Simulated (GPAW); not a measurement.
The O K edge of atom 5 in Ag2O (Pn-3m), with 4 Ag at 2.04 Å (tetrahedral, site symmetry -43m), was computed in 2 ways: excited-electron core hole (neutral cell) and no core hole. Program and functional: GPAW, RPBE, Gaussian full width 0.9 eV up to 4 eV, rising linearly to 3.5 eV at 25 eV; cells of 6 and 12 atoms (the run without a hole in the smaller).

Each run is counted from its own lowest empty level or Fermi level and scaled to a mean of 1 over its first 20 eV.

```tsv
E (eV)	run 1	run 2
-2.0	0.00	0.00
-1.4	0.00	0.00
-0.8	0.02	0.00
-0.2	0.32	0.04
0.4	1.23	0.23
1.0	2.21	0.69
1.6	2.69	1.46
2.2	1.81	2.15
2.8	0.83	2.73
3.4	0.97	2.36
4.0	1.00	1.30
4.6	0.71	1.20
5.2	0.75	1.10
5.8	0.92	0.83
6.4	0.90	0.87
7.0	0.82	1.02
7.6	0.83	0.89
8.2	0.92	0.73
8.8	1.09	0.67
9.4	1.27	0.76
10.0	1.37	0.94
10.6	1.39	1.18
11.2	1.28	1.37
11.8	1.05	1.41
12.4	0.82	1.30
13.0	0.68	1.09
13.6	0.60	0.88
14.2	0.56	0.73
14.8	0.57	0.63
15.4	0.60	0.57
16.0	0.61	0.56
16.6	0.61	0.56
17.2	0.64	0.55
17.8	0.72	0.54
18.4	0.82	0.55
19.0	0.89	0.60
19.6	0.90	0.67
20.2	0.87	0.72
20.8	0.84	0.74
21.4	0.85	0.72
22.0	0.91	0.70
22.6	0.99	0.70
23.2	1.06	0.73
23.8	1.09	0.78
24.4	1.07	0.83
25.0	1.02	0.87
25.6	0.95	0.87
26.2	0.89	0.86
26.8	0.85	0.83
27.4	0.82	0.80
28.0	0.78	0.76
28.6	0.74	0.72
29.2	0.69	0.68
29.8	0.65	0.63
30.4	0.62	0.58
31.0	0.61	0.54
31.6	0.63	0.51
```

The database entry behind the starting cell is an old determination (1922), so it need not match the best structure at ambient conditions.

**Question.** Which run is which?

Run 1: excited-electron core hole (neutral cell) (area from −2 to 6 eV 8.0, main maxima 1.5 eV (2.70), 3.7 eV (1.08), 10.5 eV (1.40) and 23.8 eV (1.09)). Run 2: no core hole (area from −2 to 6 eV 8.4, main maxima 2.9 eV (2.74), 4.8 eV (1.23), 7.0 eV (1.02) and 11.6 eV (1.42)). With each curve scaled to its own mean, the area from −2 to 6 eV with the hole is 8.0 against 8.4, and the centre of weight from −1 to 20 eV moves by -0.0 eV (first and strongest maxima below 20 eV: 2.9 eV (2.74), 4.8 eV (1.23) and 11.6 eV (1.42) without the hole, 1.5 eV (2.70), 3.7 eV (1.08) and 10.5 eV (1.40) with it); the shape changes all the same, by 53 % r.m.s.

Run times and hardware (GPAW, RPBE, Ag2O, cutoff 500 eV), all on 4 MPI ranks of Intel Xeon Platinum 8559C (Emerald Rapids), shared host:

| run | atoms | k-mesh | spectrum's k-mesh | empty bands | core hole | wall time |
| --- | --- | --- | --- | --- | --- | --- |
| SCF | 6 | 5×5×5 | – | – | – | 11 s |
| core-level spectrum | 6 | 7×7×7 | 7×7×7 | 66 | – | 35 s |
| core-level spectrum | 12 | 5×5×5 | 7×7×7 | 128 | XCH | 3.4 min |

[Banner, clock and machine lines of the logs are left out without a mark of their own.]

[Logs are printed without paths, hosts, clocks, repeated set-up lines and the standing remarks that a program may print on its own settings, such as how far it seeks lower states.]

[Hosts, paths, dates, database ids (printed as entryN), source tags and the programs' standing remarks are cut or masked in the printed files.]

[Lists of maxima count a maximum above −3 eV only where it reaches 4 % of the highest in the window and stands out from its surroundings by 2 % of it (1.5 % where it reaches 55 %); shoulders and weaker maxima are passed over, and of the rest the first, up to two pre-edge ones and the few strongest are named.]
